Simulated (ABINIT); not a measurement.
Al2O3 (Corundum), treated twice.

The structure is trigonal, space group R-3c (No. 167). Conventional cell: a = 4.760 Å, b = 4.760 Å, c = 12.996 Å, α = 90.00°, β = 90.00°, γ = 120.00°. Nearest to Al lie 6 O at 1.85 to 1.97 Å. Nearest to O lie 4 Al at 1.85 to 1.97 Å. Farther neighbours and most contacts between anions are not listed.

```cif
data_structure
_symmetry_space_group_name_H-M 'P 1'
_symmetry_Int_Tables_number 1
_cell_length_a 5.1302
_cell_length_b 5.1302
_cell_length_c 5.1302
_cell_angle_alpha 55.287
_cell_angle_beta 55.287
_cell_angle_gamma 55.287
_cell_volume 85.02
loop_
_atom_site_label
_atom_site_type_symbol
_atom_site_fract_x
_atom_site_fract_y
_atom_site_fract_z
_atom_site_occupancy
Al1 Al 0.35216 0.35216 0.35216 1
Al2 Al 0.14784 0.14784 0.14784 1
Al3 Al 0.64784 0.64784 0.64784 1
Al4 Al 0.85216 0.85216 0.85216 1
O5 O 0.55668 0.94332 0.25000 1
O6 O 0.25000 0.55668 0.94332 1
O7 O 0.94332 0.25000 0.55668 1
O8 O 0.44332 0.05668 0.75000 1
O9 O 0.75000 0.44332 0.05668 1
O10 O 0.05668 0.75000 0.44332 1
```

The cell and positions come from the Crystallography Open Database and are kept as given unless a step says otherwise.

The first (ABINIT, G0W0 on PBE, norm-conserving files, 2×2×2 mesh, 156 bands, screening to 106.1 eV, Godby-Needs plasmon pole) moved the gap on the mesh from 6.27 eV to 8.27 eV.

**Question.** What gap does the second give (ABINIT, G0W0 on PBE, norm-conserving files, 2×2×2 mesh, 156 bands, screening to 106.1 eV, contour deformation)?

8.29 eV, that is +0.02 eV from the first. These two treatments agree here; that need not hold for other pole counts or grids.

The 2×2×2 mesh is coarse for this cell, which bears on the long-range parts of exchange and screening.

Wall times in the study that this comes from, which may hold more runs than are used here (ABINIT, PBE, Al2O3, 10 atoms, cutoff 36 Ha), all on 4 MPI ranks of Arm Neoverse V1, shared host:

| run | k-mesh | bands | screening cutoff | frequencies | wall time |
| --- | --- | --- | --- | --- | --- |
| SCF | 6×6×6 | – | – | – | 84 s |
| states at fixed density | 2×2×2 | 170 | – | – | 49 s |
| screening | 2×2×2 | 156 | 3.9 Ha | plasmon pole | 36 s |
| G0W0 self-energy | 2×2×2 | 156 | 3.9 Ha | plasmon pole | 55 s |
| screening | 2×2×2 | 156 | 3.9 Ha | – | 39 s |
| G0W0 self-energy | 2×2×2 | 156 | 3.9 Ha | contour deformation | 38 s |

Each time is that of one step. Some steps read the files of earlier runs, which need not all be listed here.

[Paths, hosts, dates, memory and timing lines, banners, echoed tables and standing remarks are left out of the program output.]

[Logs are printed without paths, hosts, clocks, repeated set-up lines and the standing remarks that a program may print on its own settings, such as how far it seeks lower states.]

[Runs of the session that timed out or met a known fault of the program may be left out.]

[Hosts, paths, dates, database ids (printed as entryN), source tags and the programs' standing remarks are cut or masked in the printed files.]

[G0W0 gaps are taken among the corrected bands and points alone; a level outside them can change the order at an edge.]

[Where the unnamed code stands beside ABINIT at settings called matched, ABINIT's density can come from a denser mesh and the files from another edition; pairs whose starting gaps differed by over 0.03 eV were left out, so agreement reads better than it is.]
